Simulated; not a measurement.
# Charge state +2 of Mg_i (void) in Si3N4 (P6_3/m), part 2 of 2

How does the lattice of Si3N4 (P6_3/m) respond to Mg_i (void) at charge +2, and which states lie at the filling edge? The model is a cell of 126 host atoms with 1 Mg put in.

Plane-wave PAW DFT, PBEsol; relaxation and single points of a defect supercell at fixed charge in a uniform background.

So far: Set-up; Geometry, PBEsol.

**2. Geometry, PBEsol (continued)**

Level of this step: plane-wave PAW DFT, PBEsol; relaxation of all atoms of a defect supercell at fixed charge in a uniform background; PAW set soft_1.

Step by step:

```tsv
step	energy less that of the first step (eV)	largest force component (eV/Å)
1	0.0000	4.3565
2	-4.6411	2.1311
3	-6.8332	0.2198
4	-6.8628	0.0598
5	-6.8666	0.0050
```

The atoms that moved most (Å, from the sites as typed, ahead of the random displacement, the mean shift of all atoms taken out):

```tsv
atom	dx	dy	dz	length
N84	0.136	-0.012	0.012	0.137
N112	-0.136	0.012	-0.012	0.137
N69	-0.057	0.124	0.012	0.137
N76	-0.079	-0.111	0.012	0.137
N117	0.078	0.111	-0.012	0.137
N121	0.057	-0.123	-0.012	0.136
Si88	0.039	0.052	0.019	0.068
Si57	-0.039	-0.052	-0.019	0.068
```

The largest force component ends at 0.0050 eV/Å, within the tolerance of 0.02 eV/Å. The energy fell by 6.87 eV, counted from the randomly displaced start.

Neighbours of Mg127 at the end:

```tsv
atom	distance (Å)
N112	2.384
N84	2.385
N69	2.385
N76	2.385
N117	2.385
N121	2.385
Si43	2.854
Si93	2.854
Si102	2.854
Si88	2.854
Si52	2.854
Si57	2.854
```

**3. Single point on the relaxed structure**

Defect states can disperse in a cell of this size, so the energy is taken again at a 2×2×2 shifted mesh, on the relaxed structure. This run also reports how far each state near the gap is spread.

The sampling is now a 2×2×2 shifted mesh.

qp2.point/input.yaml

```yaml
crystal:
  checkpoint: "../qp2.relax.run"
  host: checkpoint
total_charge: 2
basis:
  ecutwfc: 420
  xc_grid: 2
hamiltonian:
  xc: pbesol
  pseudopotentials: { kind: paw, paw: { folder: soft_1 }, xc_functional: pbe }
kpoints:
  mp_grid: { grid: [2, 2, 2], shift: [0.5, 0.5, 0.5] }
scf:
  occupations: { method: fermi_dirac, width: 0.01 }
  max_iter: 80
output:
  forces: true
  eigenvalues: true
  charged_corrections:
    epsilon: [4.29, 4.29, 4.37]
    static_epsilon: [8.29, 8.29, 8.25]
    defect_position: [0.0, 1.0, 0.666667]
  eigenstates: { localisation: true }
  populations: true
checkpoint:
  read: "../qp2.relax.run"
  write: "../qp2.point.run"
  compress: false
  write_wavefunctions: false
  write_every: 100000
```

The run is started by

```bash
> dft run input.yaml --threads 4 --pin off --max-ram 15073MiB --backend cpu --events-out ev --progress --plain --runs-dir out
```

Numbers of over 12 decimals in the logs are rounded to 6 here.

What it wrote:

```text
[...]
crystal.checkpoint: the structure is that of <dir>, a `relax` run, at its step 5: its result, under pbesol at a charge of 2 e; 127 atoms read, 0 with a starting moment; crystal.structure_sha256 for this input is
[...]
Crystal: 127 atoms, lattice volume = 1318.628 Å³
Basis set: ecut = 420 eV, 25805 PW (Γ), exchange–correlation on 180×180×120 points (8 copies of the dense FFT grid, shifted against one another)
Bands: 419, of which v1, the nominal top of the filled ones, is band 292 counted from 1 (291 counted from 0)
Symmetry: 1 space group operations
[...]
k-points: 4 of 8 (time reversal used)
[...]
Stability of the state it starts from, as read at its close in the unpolarized treatment: not read negative (Ritz values of 1 − χ₀K, real part plus size of imaginary part, from 1.1 to 1.4, by its mixing steps under no symmetry)
[...]
iter 1 solved again at ethr=2.12e-7 eV; its pass at ethr=3.10e-3 eV (dr2=1.24e-3 eV) is discarded
[...]
SCF iter   4: F=-62895.889386 eV  HF=-62895.889386 eV  |F-HF|=2.85e-8  |Δ(HF+E_count)|=   6.62e-8  Δρ=1.19e-6  dr2=3.08e-8  ethr=1.71e-11  ⟨swp⟩=11.2  Hψ=6763  notcnv=0
SCF 1 converged in 4 iterations: F = -62895.889386 eV  dr2 = 3.08e-8
[...]
SCF converged after 4 iterations
Free energy (F): -62895.889386 eV
[...]
Internal energy: -62895.889386 eV  (E = F + TS)
E sigma→0 (E₀):  -62895.889386 eV
Fermi energy:    10.260473 eV
[...]
--- Forces (eV/Å), atoms counted from 1 ---
  atom   1  Si    -0.00000613     0.00075631    -0.00064125
  atom   2  Si    -0.00094080     0.00038915     0.00109364
  [... 54 atoms left out ...]
  atom  57  Si     0.00104425     0.00121959    -0.00007461
  [... 11 atoms left out ...]
  atom  69  N      0.00073496    -0.00065474     0.00171612
  [... 6 atoms left out ...]
  atom  76  N      0.00064590    -0.00001663     0.00023736
  [... 7 atoms left out ...]
  atom  84  N     -0.00265532    -0.00143416     0.00276291
  [... 8 atoms left out ...]
  atom  93  Si    -0.00081479     0.00004484    -0.00053972
  [... 8 atoms left out ...]
  atom 102  Si     0.00192128     0.00069416    -0.00280557
  [... 9 atoms left out ...]
  atom 112  N      0.00269812     0.00091440    -0.00286547
  [... 4 atoms left out ...]
  atom 117  N     -0.00022916     0.00018968     0.00130870
  [... 3 atoms left out ...]
  atom 121  N     -0.00147210    -0.00187132    -0.00146076
  [... 5 atoms left out ...]
  atom 127  Mg    -0.00030816     0.00020765    -0.00002191
  max |Σ_I F_I| component: 1.85e-5 eV/Å
[...]
F Makov-Payne    = n/a  (the rows are of the electrons' constant alone; dft place-levels tells what screens the charge)
[...]
--- Band table (eV) ---
[...]
[... further k-points left out ...]
--- Löwdin populations: 127 sites ---
  site symbol       q [e]
     0     Si      2.6355
     1     Si      2.6343
  [... 54 atoms left out ...]
    56     Si      2.6936
  [... 11 atoms left out ...]
    68      N      5.9371
  [... 6 atoms left out ...]
    75      N      5.9370
  [... 7 atoms left out ...]
    83      N      5.9371
  [... 8 atoms left out ...]
    92     Si      2.6936
  [... 8 atoms left out ...]
   101     Si      2.6936
  [... 9 atoms left out ...]
   111      N      5.9371
  [... 4 atoms left out ...]
   116      N      5.9371
  [... 3 atoms left out ...]
   120      N      5.9370
  [... 5 atoms left out ...]
   126     Mg      8.3488
  spilling = 0.013898 (of n_electrons = 584.000000)
```

It took 3.5 min on 4 threads of Arm Neoverse V1, shared host; peak memory 8.9 GiB; 14 min of CPU time.

Under PBEsol at a 2×2×2 shifted mesh the largest force component on this structure is 0.01 eV/Å.

From eigenstates.tsv, first k-point; energies on the run's zero. The participation number counts the atoms that a state is spread over, of 127; bands count from 0.

```tsv
spin	band	energy (eV)	occupation	participation	largest share on	share
both	286	7.759	2.00	56.8	N71	0.04
both	287	7.786	2.00	53.3	N31	0.03
both	288	7.924	2.00	31.2	N104	0.07
both	289	7.925	2.00	31.4	N22	0.06
both	290	7.974	2.00	64.0	N23	0.03
both	291	8.053	2.00	59.2	N62	0.03
both	292	12.386	0.00	7.7	Mg127	0.34
both	293	12.778	0.00	90.1	Si43	0.02
both	294	12.818	0.00	88.0	Mg127	0.06
both	295	12.821	0.00	98.1	Si93	0.02
both	296	12.957	0.00	56.3	Si57	0.03
```

Under PBEsol at the first k-point of a 2×2×2 shifted mesh, the highest filled state is spread over 59 of 127 atoms, and the lowest empty one, 4.33 eV above it, is spread over 8 of 127 atoms.

Valence electrons by atom (Löwdin), nearest atoms first, with the excess over far atoms of the same element, which can also hold differences between inequivalent host sites (the log counts sites from 0):

```tsv
atom	distance from the centre (Å)	electrons	excess
Mg127	0.00	8.349	-
N84	2.38	5.937	0.041
N117	2.38	5.937	0.041
N69	2.38	5.937	0.041
N121	2.39	5.937	0.041
N112	2.39	5.937	0.041
N76	2.39	5.937	0.041
Si57	2.85	2.694	0.060
```

From the caveats of place-levels on the PBEsol run of this state at a 2×2×2 shifted mesh, each cut to its opening words:

- charge +2: it parts from the run at its places by a charge that spreads by about 2.8 Å along one vector (2 Å or more is wide), by its potential at epsilon [4.29, 4.29, [...]
- charge +2: the far atoms show a dipole or second moment of the defect's charge, for which the correction takes or leaves out 0.071 eV: further moments aren't read, and [...]

**4. Summary of results**

```json
{"charge": "+2", "total moment": "none, the run has no spin polarisation", "energy gained in the first finished relaxation of this state as set up": "6.87 eV, from the start as set up", "largest displacement from the places given at the start": "0.14 Å", "neighbours of Mg127": "N 2.38, N 2.38, N 2.38, N 2.38, N 2.39, N 2.39 Å", "highest filled state at the first k-point": "spread over 59 of 127 atoms", "lowest empty state at the first k-point": "4.33 eV above it, spread over 8 of 127 atoms"}
```

In words: At charge +2 the cell relaxes by 6.87 eV from its start (a figure that depends in part on that start) in its first finished relaxation; after the last one (PBEsol) atoms stand up to 0.14 Å from the places given at the start; at the first k-point the highest filled state is spread over 59 of 127 atoms and the lowest empty one lies 4.33 eV above it. place-levels (PBEsol) holds charge +2 at 0 μB, and puts (+2/+1) at 3.12 eV above the valence top, with a gap of 4.19 eV. The energy fell by 6.867 eV from the randomly displaced start; against the sites as typed, N84 ends farthest off, by 0.14 Å, once the mean shift is taken out. Against a neutral run at the same places, place-levels reads the difference in charge as wide (2.81 Å where it is widest against the cell, wide from 1.98 Å); the carrier so read can be that of either run. What this leaves open: the images are only 8.7 Å apart; PBEsol makes the gap too small and tends to spread out bound carriers.

[Logs are printed without paths, hosts, clocks, repeated set-up lines and the standing remarks that a program may print on its own settings, such as how far it seeks lower states.]

[Hosts, paths, dates, database ids (printed as entryN), source tags and the programs' standing remarks are cut or masked in the printed files.]

[A defect's name tells the site on which it was built; relaxed atoms can leave that site.]

[For some hosts the program warned that the k-mesh of the response run may be too coarse for force constants and the static dielectric constant; such warnings are not shown here.]
